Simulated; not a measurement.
# LaOF (P4/nmm): the host for defect calculations, part 2 of 2

Aim: the runs on the perfect crystal LaOF (P4/nmm) that a defect calculation needs first.

Plane-wave PAW DFT, r2SCAN; single point of the host's primitive cell on a dense mesh (the session's first sound run).

So far: Starting point; Primitive cell on a dense mesh; Self-consistent run; Defect free supercell relaxed from its symmetric sites.

## Step 5: Defect free supercell relaxed from displaced atoms

This step: plane-wave PAW DFT, r2SCAN; relaxation of the defect-free supercell from random displacements, a test of the host's stability.

pristine.rattled/input.yaml reads:

```yaml
crystal:
  lattice:
    - [8.1536208249, 0.0, 0.0]
    - [0.0, 8.1536208249, 0.0]
    - [0.0, 0.0, 11.6507535303]
  atoms:
    - { symbol: La, position: [0.25, 0.0, 0.3577929075] }
    - { symbol: La, position: [0.0, 0.25, 0.1422070925] }
    - { symbol: O, position: [0.0, 0.0, 0.25] }
    - { symbol: O, position: [0.25, 0.25, 0.25] }
    - { symbol: F, position: [0.25, 0.25, 0.0] }
    - { symbol: F, position: [0.0, 0.0, 0.0] }
    - { symbol: La, position: [0.25, 0.0, 0.8577929075] }
    - { symbol: La, position: [0.0, 0.25, 0.6422070925] }
    - { symbol: O, position: [0.0, 0.0, 0.75] }
    - { symbol: O, position: [0.25, 0.25, 0.75] }
    - { symbol: F, position: [0.25, 0.25, 0.5] }
    - { symbol: F, position: [0.0, 0.0, 0.5] }
    - { symbol: La, position: [0.25, 0.5, 0.3577929075] }
    - { symbol: La, position: [0.0, 0.75, 0.1422070925] }
    - { symbol: O, position: [0.0, 0.5, 0.25] }
    - { symbol: O, position: [0.25, 0.75, 0.25] }
    - { symbol: F, position: [0.25, 0.75, 0.0] }
    - { symbol: F, position: [0.0, 0.5, 0.0] }
    - { symbol: La, position: [0.25, 0.5, 0.8577929075] }
    - { symbol: La, position: [0.0, 0.75, 0.6422070925] }
    - { symbol: O, position: [0.0, 0.5, 0.75] }
    - { symbol: O, position: [0.25, 0.75, 0.75] }
    - { symbol: F, position: [0.25, 0.75, 0.5] }
    - { symbol: F, position: [0.0, 0.5, 0.5] }
    - { symbol: La, position: [0.75, 0.0, 0.3577929075] }
    - { symbol: La, position: [0.5, 0.25, 0.1422070925] }
    - { symbol: O, position: [0.5, 0.0, 0.25] }
    - { symbol: O, position: [0.75, 0.25, 0.25] }
    - { symbol: F, position: [0.75, 0.25, 0.0] }
    - { symbol: F, position: [0.5, 0.0, 0.0] }
    - { symbol: La, position: [0.75, 0.0, 0.8577929075] }
    - { symbol: La, position: [0.5, 0.25, 0.6422070925] }
    - { symbol: O, position: [0.5, 0.0, 0.75] }
    - { symbol: O, position: [0.75, 0.25, 0.75] }
    - { symbol: F, position: [0.75, 0.25, 0.5] }
    - { symbol: F, position: [0.5, 0.0, 0.5] }
    - { symbol: La, position: [0.75, 0.5, 0.3577929075] }
    - { symbol: La, position: [0.5, 0.75, 0.1422070925] }
    - { symbol: O, position: [0.5, 0.5, 0.25] }
    - { symbol: O, position: [0.75, 0.75, 0.25] }
    - { symbol: F, position: [0.75, 0.75, 0.0] }
    - { symbol: F, position: [0.5, 0.5, 0.0] }
    - { symbol: La, position: [0.75, 0.5, 0.8577929075] }
    - { symbol: La, position: [0.5, 0.75, 0.6422070925] }
    - { symbol: O, position: [0.5, 0.5, 0.75] }
    - { symbol: O, position: [0.75, 0.75, 0.75] }
    - { symbol: F, position: [0.75, 0.75, 0.5] }
    - { symbol: F, position: [0.5, 0.5, 0.5] }
basis:
  ecutwfc: 500
  xc_grid: 2
hamiltonian:
  xc: r2scan
kpoints:
  mp_grid: { grid: [1, 1, 1] }
scf:
  occupations: { method: fermi_dirac, width: 0.01 }
  max_iter: 80
output:
  forces: true
relax:
  f_tol: 0.01
  max_steps: 120
  random_displacement: { amplitude: 0.08, seed: 57 }
checkpoint:
  write: "../pristine.rattled.run"
  compress: false
  write_wavefunctions: false
  write_every: 100000
```

Started as:

```bash
$ dft run input.yaml --threads 4 --pin off --max-ram 7536MiB --backend cpu --events-out ev --progress --plain --runs-dir out
```

Numbers of over 12 decimals in the logs are rounded to 6 here.

Output:

```text
[...]
Crystal: 48 atoms, lattice volume = 774.560 Å³
Basis set: ecut = 500 eV, 19643 PW (Γ), exchange–correlation on 120×120×180 points (8 copies of the dense FFT grid, shifted against one another)
Bands: 240, of which v1, the nominal top of the filled ones, is band 192 counted from 1 (191 counted from 0)
Symmetry: 1 space group operations
k-points: 1
[...]
SCF iter   1: F=—  HF=-122396.374662 eV  |F-HF|=—  |Δ(HF+E_count)|=         —  Δρ=1.38e-2  dr2=1.85e0  dr2_τ=1.76e0  ethr=1.77e-3  ⟨swp⟩=9.0  Hψ=1025  notcnv=0  defer=27
[...]
SCF iter   8: F=-122397.388332 eV  HF=-122397.388333 eV  |F-HF|=1.04e-6  |Δ(HF+E_count)|=   5.28e-7  Δρ=1.37e-5  dr2=1.46e-6  dr2_τ=8.90e-8  ethr=6.51e-10  ⟨swp⟩=3.0  Hψ=798  notcnv=0
SCF 1 converged in 8 iterations: F = -122397.388332 eV  dr2 = 1.46e-6
[...]
relax step   1: F+E_penalty+E_count = -122397.38833212 eV  Δ(F+E_penalty+E_count) = +0.000e0 eV  max|allowed force component| = 1.590e0 eV/Å  Δτ_max = 0.0000 Å  (8 SCF iters, dr2 threshold 2.50e-6 eV, accepted)
[...]
relax step   2: F+E_penalty+E_count = -122396.70472617 eV  Δ(F+E_penalty+E_count) = +6.836e-1 eV  max|allowed force component| = 2.782e0 eV/Å  Δτ_max = 0.1983 Å  (7 SCF iters, dr2 threshold 1.00e-4 eV, rejected (line search))
relax step   3: F+E_penalty+E_count = -122398.54403424 eV  Δ(F+E_penalty+E_count) = -1.156e0 eV  max|allowed force component| = 4.052e-2 eV/Å  Δτ_max = 0.0929 Å  (10 SCF iters, accepted)
relax step   4: F+E_penalty+E_count = -122398.54618652 eV  Δ(F+E_penalty+E_count) = -2.152e-3 eV  max|allowed force component| = 2.032e-3 eV/Å  Δτ_max = 0.0119 Å  (7 SCF iters, dr2 threshold 1.03e-7 eV, accepted)
[...]
SCF iter   2: F=-122398.546187 eV  HF=-122398.546187 eV  |F-HF|=3.38e-9  |Δ(HF+E_count)|=   2.31e-9  Δρ=8.42e-7  dr2=4.77e-9  dr2_τ=5.46e-10  ethr=5.40e-12  ⟨swp⟩=3.0  Hψ=594  notcnv=0
SCF 5 converged in 2 iterations: F = -122398.546187 eV  dr2 = 4.77e-9
relax step   5: F+E_penalty+E_count = -122398.54618652 eV  Δ(F+E_penalty+E_count) = -7.116e-9 eV  max|allowed force component| = 2.021e-3 eV/Å  Δτ_max = 0.0000 Å  (2 SCF iters, accepted)
[...]
SCF iter   2: F=-122398.546187 eV  HF=-122398.546187 eV  |F-HF|=1.60e-9  |Δ(HF+E_count)|=   2.24e-9  Δρ=5.22e-7  dr2=2.15e-9  dr2_τ=1.07e-10  ethr=1.24e-12  ⟨swp⟩=2.0  Hψ=436  notcnv=0
SCF 6 converged in 2 iterations: F = -122398.546187 eV  dr2 = 2.15e-9
SCF converged after 2 iterations
Free energy (F): -122398.546187 eV
[...]
Internal energy: -122398.546187 eV  (E = F + TS)
E sigma→0 (E₀):  -122398.546187 eV
Fermi energy:    10.232615 eV
[...]
--- Forces (eV/Å), atoms counted from 1 ---
  atom   1  La     0.00070129     0.00003166    -0.00075597
  atom   2  La     0.00001142     0.00028800     0.00073825
  atom   3  O      0.00007997    -0.00052971     0.00026076
  atom   4  O      0.00017836    -0.00002966    -0.00026345
  atom   5  F      0.00000379    -0.00007479     0.00076321
  atom   6  F     -0.00060374     0.00092745     0.00117602
  atom   7  La    -0.00008896    -0.00035578    -0.00146413
  atom   8  La    -0.00006363     0.00056924     0.00129294
  atom   9  O      0.00043519    -0.00053875     0.00093671
  atom  10  O      0.00010242    -0.00002222    -0.00001397
  atom  11  F     -0.00056972     0.00037984     0.00091848
  atom  12  F      0.00026009     0.00021592     0.00099450
  atom  13  La    -0.00005248     0.00059686    -0.00068360
  atom  14  La    -0.00033193    -0.00014092     0.00146401
  atom  15  O      0.00004301     0.00079175     0.00040384
  atom  16  O      0.00098842    -0.00002342     0.00055022
  atom  17  F     -0.00038351    -0.00083143     0.00081193
  atom  18  F     -0.00045868    -0.00064265     0.00120362
  atom  19  La    -0.00026400    -0.00005792    -0.00123497
  atom  20  La    -0.00009189     0.00004498     0.00103343
  atom  21  O      0.00045695     0.00030530     0.00041063
  atom  22  O      0.00045295     0.00002349    -0.00024859
  atom  23  F     -0.00018340     0.00009085     0.00103999
  atom  24  F     -0.00053426     0.00017510     0.00119006
  atom  25  La    -0.00009000    -0.00025908    -0.00099569
  atom  26  La    -0.00002675     0.00007531     0.00174944
  atom  27  O      0.00011823     0.00070804     0.00111438
  atom  28  O      0.00097273     0.00017515     0.00013036
  atom  29  F     -0.00070586    -0.00002504     0.00141604
  atom  30  F     -0.00081949    -0.00082150     0.00189525
  atom  31  La     0.00016610    -0.00033801    -0.00106911
  atom  32  La     0.00004231    -0.00012849     0.00149493
  atom  33  O     -0.00035400     0.00036475     0.00065296
  atom  34  O      0.00039617    -0.00032803     0.00059278
  atom  35  F     -0.00022387     0.00024402     0.00117719
  atom  36  F      0.00033505     0.00026891     0.00134779
  atom  37  La     0.00039919     0.00010113    -0.00098609
  atom  38  La    -0.00011597    -0.00008264     0.00157432
  atom  39  O      0.00053920    -0.00045723     0.00040200
  atom  40  O     -0.00037163     0.00015452    -0.00058682
  atom  41  F      0.00107262    -0.00037425     0.00077951
  atom  42  F      0.00015330     0.00062698     0.00145120
  atom  43  La     0.00035676     0.00021192    -0.00049149
  atom  44  La    -0.00002154    -0.00012293     0.00164241
  atom  45  O      0.00023951    -0.00043089     0.00084553
  atom  46  O     -0.00031375     0.00033725     0.00002010
  atom  47  F     -0.00004137    -0.00009257     0.00052393
  atom  48  F     -0.00023579    -0.00018720     0.00133305
  max |Σ_I F_I| component: 2.65e-2 eV/Å
--- Relaxed structure (5 steps of the walk, 4 accepted, 0 SCFs on fresh bases) ---
  F+E_penalty+E_count = -122398.54618652 eV   max|allowed force component| = 2.021e-3 eV/Å
  atoms:
    - { symbol: La, position: [0.250659, 0.000248, 0.358832] }
    - { symbol: La, position: [0.000669, 0.250256, 0.142938] }
    - { symbol: O, position: [0.000661, 0.000293, 0.250877] }
    - { symbol: O, position: [0.250693, 0.250253, 0.250902] }
    - { symbol: F, position: [0.250619, 0.250266, 0.000904] }
    - { symbol: F, position: [0.000696, 0.000179, 0.000874] }
    - { symbol: La, position: [0.250690, 0.000282, 0.858840] }
    - { symbol: La, position: [0.000687, 0.250262, 0.642931] }
    - { symbol: O, position: [0.000684, 0.000296, 0.750868] }
    - { symbol: O, position: [0.250699, 0.250279, 0.750903] }
    - { symbol: F, position: [0.250688, 0.250234, 0.500896] }
    - { symbol: F, position: [0.000662, 0.000235, 0.500875] }
    - { symbol: La, position: [0.250670, 0.500247, 0.358832] }
    - { symbol: La, position: [0.000670, 0.750258, 0.142933] }
    - { symbol: O, position: [0.000665, 0.500215, 0.250875] }
    - { symbol: O, position: [0.250624, 0.750254, 0.250890] }
    - { symbol: F, position: [0.250758, 0.750315, 0.000902] }
    - { symbol: F, position: [0.000701, 0.500355, 0.000875] }
    - { symbol: La, position: [0.250685, 0.500278, 0.858839] }
    - { symbol: La, position: [0.000685, 0.750265, 0.642939] }
    - { symbol: O, position: [0.000680, 0.500253, 0.750876] }
    - { symbol: O, position: [0.250667, 0.750278, 0.750910] }
    - { symbol: F, position: [0.250693, 0.750249, 0.500896] }
    - { symbol: F, position: [0.000695, 0.500260, 0.500874] }
    - { symbol: La, position: [0.750661, 0.000258, 0.358838] }
    - { symbol: La, position: [0.500669, 0.250259, 0.142925] }
    - { symbol: O, position: [0.500663, 0.000220, 0.250853] }
    - { symbol: O, position: [0.750624, 0.250254, 0.250894] }
    - { symbol: F, position: [0.750768, 0.250280, 0.000882] }
    - { symbol: F, position: [0.500719, 0.000365, 0.000850] }
    - { symbol: La, position: [0.750684, 0.000280, 0.858832] }
    - { symbol: La, position: [0.500679, 0.250273, 0.642925] }
    - { symbol: O, position: [0.500694, 0.000259, 0.750861] }
    - { symbol: O, position: [0.750665, 0.250282, 0.750882] }
    - { symbol: F, position: [0.750693, 0.250244, 0.500887] }
    - { symbol: F, position: [0.500657, 0.000258, 0.500860] }
    - { symbol: La, position: [0.750663, 0.500255, 0.358838] }
    - { symbol: La, position: [0.500673, 0.750263, 0.142928] }
    - { symbol: O, position: [0.500662, 0.500291, 0.250865] }
    - { symbol: O, position: [0.750701, 0.750253, 0.250913] }
    - { symbol: F, position: [0.750577, 0.750278, 0.000903] }
    - { symbol: F, position: [0.500664, 0.500189, 0.000861] }
    - { symbol: La, position: [0.750677, 0.500270, 0.858827] }
    - { symbol: La, position: [0.500682, 0.750275, 0.642929] }
    - { symbol: O, position: [0.500679, 0.500293, 0.750859] }
    - { symbol: O, position: [0.750704, 0.750270, 0.750903] }
    - { symbol: F, position: [0.750667, 0.750256, 0.500911] }
    - { symbol: F, position: [0.500682, 0.500254, 0.500863] }
```

The job ended after 54 s (4 threads of AMD EPYC 7R43, shared host; peak memory 1.3 GiB).

Step by step:

```csv
step,energy less that of the first step (eV),largest force component (eV/Å)
1,0.0000,1.5903
2,0.6836,2.7821
3,-1.1557,0.0405
4,-1.1579,0.0020
5,-1.1579,0.0020
```

Relaxation step 2 was tried and not accepted.

The relaxation ends 24 meV an atom lower than the displaced start, with a largest force component of 0.0020 eV/Å.

## Step 6: Outcome

| Property | Result |
| --- | --- |
| supercell relaxed in its symmetry less the displaced and relaxed one | 0.000 eV |
| energy an atom at the zone centre alone less that on the dense mesh | 0.027 eV |

In words: Step 5: The energy fell by 1.158 eV from the randomly displaced start; the atoms end within 0.005 Å of the sites as typed, once the mean shift is taken out. The displaced cell ends within 0.01 eV of the symmetric one relaxed in its symmetry, so no lower structure shows in this supercell. All at zero temperature.

[Logs are printed without paths, hosts, clocks, repeated set-up lines and the standing remarks that a program may print on its own settings, such as how far it seeks lower states.]

[Hosts, paths, dates, database ids (printed as entryN), source tags and the programs' standing remarks are cut or masked in the printed files.]

[Runs of the host that timed out are not shown.]

[For some hosts the program warned that the k-mesh of the response run may be too coarse for force constants and the static dielectric constant; such warnings are not always shown.]
